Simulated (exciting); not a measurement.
Two BSE runs for the S K edge of RbScS2, space group R-3m. Run A: exciting, all-electron LAPW+lo, PBEsol, exchange and screened direct term (singlet BSE), 3×3×3 shifted k points, 43 conduction bands, |G+q| up to 3 bohr⁻¹, full RPA screening with nempty = 73, Lorentzian half width 0.45 eV. Run B has a fault in its input.

Energy from the Kohn–Sham onset, core level to the lowest empty state found on the meshes used; one zero for both, scaled to A's maximum:

```tsv
E (eV)	A	B
-6.5	0.02	0.03
-6.0	0.02	0.03
-5.5	0.02	0.04
-5.0	0.02	0.05
-4.5	0.03	0.07
-4.0	0.03	0.09
-3.5	0.04	0.13
-3.0	0.05	0.22
-2.5	0.07	0.43
-2.0	0.10	1.05
-1.5	0.18	1.59
-1.0	0.38	1.49
-0.5	0.62	1.20
0.0	0.75	0.94
0.5	0.77	0.79
1.0	0.93	0.67
1.5	0.90	0.59
2.0	0.63	0.60
2.5	0.52	0.65
3.0	0.52	0.78
3.5	0.56	0.95
4.0	0.64	1.03
4.5	0.91	0.84
5.0	1.00	0.73
5.5	1.00	0.67
6.0	0.92	0.59
6.5	0.89	0.46
7.0	0.82	0.41
7.5	0.72	0.36
8.0	0.66	0.30
8.5	0.53	0.25
9.0	0.43	0.22
9.5	0.35	0.21
10.0	0.30	0.21
10.5	0.32	0.24
11.0	0.31	0.26
11.5	0.32	0.28
12.0	0.33	0.26
12.5	0.33	0.22
13.0	0.30	0.21
13.5	0.28	0.23
14.0	0.29	0.27
14.5	0.34	0.30
15.0	0.35	0.32
15.5	0.38	0.35
16.0	0.42	0.37
16.5	0.46	0.33
17.0	0.44	0.28
17.5	0.43	0.25
18.0	0.36	0.21
18.5	0.30	0.20
19.0	0.31	0.21
19.5	0.30	0.21
20.0	0.28	0.20
20.5	0.29	0.19
```

**Question.** What most likely went wrong in run B?

Far too few empty states in the screening (empty states in the screening from 73 to 3). The spectrum differs from run A by 67 % r.m.s. Moving the earlier curve by -1.8 eV leaves 35 %. The highest maximum lies at -1.3 eV (1.66), against 5.0 eV (1.00). The first bright state moves from -0.89 to -1.88 eV. Too few states underscreen, so the attraction is too strong. Other settings could leave a like mark; this is the change that was made.

Wall times in the study that this comes from, which may hold more runs than are used here (exciting, PBEsol, LAPW, RbScS2, 4 atoms, k-mesh 3×3×3), all on 2 MPI ranks of Arm Neoverse V2, shared host:

| run | empty bands | runs | wall time |
| --- | --- | --- | --- |
| SCF | – | 2 | 33 to 34 s each |
| core-level BSE | 43 | 1 | 22 min |
| core-level BSE, from stored matrix elements (altered settings) | 43 | 1 | 8.6 min |

Each time is that of one step. Some steps read the files of earlier runs, which need not all be listed here.

[Banner, clock and machine lines of the logs are left out without a mark of their own.]

[Logs are printed without paths, hosts, clocks, repeated set-up lines and the standing remarks that a program may print on its own settings, such as how far it seeks lower states.]

[Hosts, paths, dates, database ids (printed as entryN), source tags and the programs' standing remarks are cut or masked in the printed files.]
